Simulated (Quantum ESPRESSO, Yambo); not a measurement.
Two runs on SiC (P6_3mc).

The structure is hexagonal, space group P6_3mc (No. 186). The conventional cell has a = 3.077 Å, b = 3.077 Å, c = 15.098 Å, α = 90.00°, β = 90.00°, γ = 120.00°. Nearest to Si lie 4 C at 1.88 to 1.89 Å. Nearest to Si lie 4 C at 1.89 Å. C has 4 Si at 1.88 to 1.89 Å nearest. Nearest to C lie 4 Si at 1.89 Å. Farther neighbours are not listed.

```xyz
12
Lattice="3.0766 0.0000 0.0000 -1.5383 2.6644 0.0000 0.0000 0.0000 15.0981" Properties=species:S:1:pos:R:3 pbc="T T T"
Si    0.0000    1.7763   12.5765
Si    1.5383    0.8881    5.0275
Si    1.5383    0.8881   10.0629
Si    0.0000    1.7763    2.5138
Si    0.0000    0.0000    7.5450
Si    0.0000    0.0000   15.0940
C     0.0000    0.0000   13.2013
C     0.0000    0.0000    5.6522
C     0.0000    1.7763   10.6894
C     1.5383    0.8881    3.1404
C     1.5383    0.8881    8.1759
C     0.0000    1.7763    0.6269
```

The cell and positions are those that the Materials Project relaxed with its own functionals (PBE, PBE+U or r2SCAN), kept fixed.

The first (Yambo, G0W0 on PBE, norm-conserving files, 6×6×1 mesh, 154 bands, screening to 95.2 eV, Godby-Needs plasmon pole) moved the gap on the mesh from 2.03 eV to 2.56 eV.

Question: What gap does the second give (Yambo, evGW0 on PBE, norm-conserving files, 6×6×1 mesh, 154 bands, screening to 95.2 eV, Godby-Needs plasmon pole, carried to self-consistency)?

2.66 eV, that is +0.10 eV from the first. Updating the levels in G widens the gap a little.

The 6×6×1 mesh is coarse for this cell, which bears on the long-range parts of exchange and screening.

Wall times in the study that this comes from, which may hold more runs than are used here (PBE, SiC, 12 atoms, cutoff 74 Ry), all on 4 MPI ranks of Arm Neoverse V1, shared host:

| program | run | k-mesh | bands | wall time |
| --- | --- | --- | --- | --- |
| Quantum ESPRESSO's pw.x | SCF | 6×6×2 | – | 36 s |
| Quantum ESPRESSO's pw.x | states at fixed density | 6×6×1 | 154 | 32 s |

Each time is that of one step. Some steps read the files of earlier runs, which need not all be listed here.

[Paths, hosts, dates, memory and timing lines, banners, echoed tables and standing remarks are left out of the program output.]

[Logs are printed without paths, hosts, clocks, repeated set-up lines and the standing remarks that a program may print on its own settings, such as how far it seeks lower states.]

[Runs of the session that timed out or met a known fault of the program may be left out.]

[Hosts, paths, dates, database ids (printed as entryN), source tags and the programs' standing remarks are cut or masked in the printed files.]

[This study's Quantum ESPRESSO runs used version 7.5.]
